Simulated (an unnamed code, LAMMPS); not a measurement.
# Settings and their price: Ga2O3 with crystalline order left by the classical run (80 atoms)

Density of this cell: 6.13 g/cm³. The cell holds 80 atoms: 32 Ga and 48 O. Cell: a = 9.332 Å, b = 9.332 Å, c = 9.332 Å, α = 90.0°, β = 90.0°, γ = 90.0°. 80 atoms (32 Fe, 48 O) placed at random at 4.44 g/cm³, melted at 5000 K for 10 ps at fixed volume with the Morse and Coulomb pair potential with partial charges (Pedone, Malavasi, Menziani, Cormack and Segre, J. Phys. Chem. B 110, 11780 (2006)). Quenched from 5000 K to 300 K at 20 K/ps and fixed volume, held 10 ps at zero pressure, then minimised at fixed cell. Then Fe was replaced by Ga and the cell scaled by 1.003 (the potential has no terms for the new elements, so the cell is a start for a DFT relaxation).

Geometry: as in the input.

Reference run: Kohn-Sham DFT, PBE, PAW (set soft_2), plane waves (unnamed code), cutoff 420 eV, Γ point, gaussian smearing of 0.025 eV.

* r.m.s. force component: 0.373 eV/Å
* pressure: 6.388 GPa
* gap (highest filled to lowest empty level): 2.119 eV
* SCF cycles: 9
* time: 18 s on 4 threads of Arm Neoverse V1, shared host

**Question.** The same geometry is run again with each of these changes. How far do the results move, and how long does each run take?
- functional HSE06
- functional r2SCAN (500 eV)
- functional LDA
- functional PBE0
- functional PBEsol
- functional B3LYP

Differences are against the plane-wave reference (Kohn-Sham DFT, PBE, PAW (set soft_2), plane waves), whose r.m.s. force component is 0.373 eV/Å. Times are for 4 threads of Arm Neoverse V1, shared host. The reference's time includes grids, which some other runs skip.

```tsv
run	Δ force, r.m.s. (meV/Å)	share of r.m.s. force (%)	Δ pressure (GPa)	Δ gap (eV)	cycles	time	host memory (GiB)
reference	-	-	-	-	9	18 s	1.2
functional HSE06	101	27.0	-8.85	1.79	21	4.8 min	3.0
functional r2SCAN (500 eV)	76.3	20.5	-8.72	0.657	10	43 s	2.5
functional LDA	96.8	26.0	-13.8	-0.0908	10	17 s	1.2
functional PBE0	102	27.3	-8.98	2.54	20	4.7 min	2.9
functional PBEsol	39.5	10.6	-7.24	-0.0782	9	17 s	1.2
functional B3LYP	102	27.4	-3.32	2.11	21	4.7 min	2.9
```

Among the changes of functional, dispersion, potentials or spin set against this reference, functional B3LYP moves the forces most, by 102 meV/Å r.m.s. (27 %). The gap changes by +1.79 eV with HSE06. 

[Logs are printed without paths, hosts, clocks, repeated set-up lines and the standing remarks that a program may print on its own settings, such as how far it seeks lower states.]

[Hosts, paths, dates, database ids (printed as entryN), source tags and the programs' standing remarks are cut or masked in the printed files.]
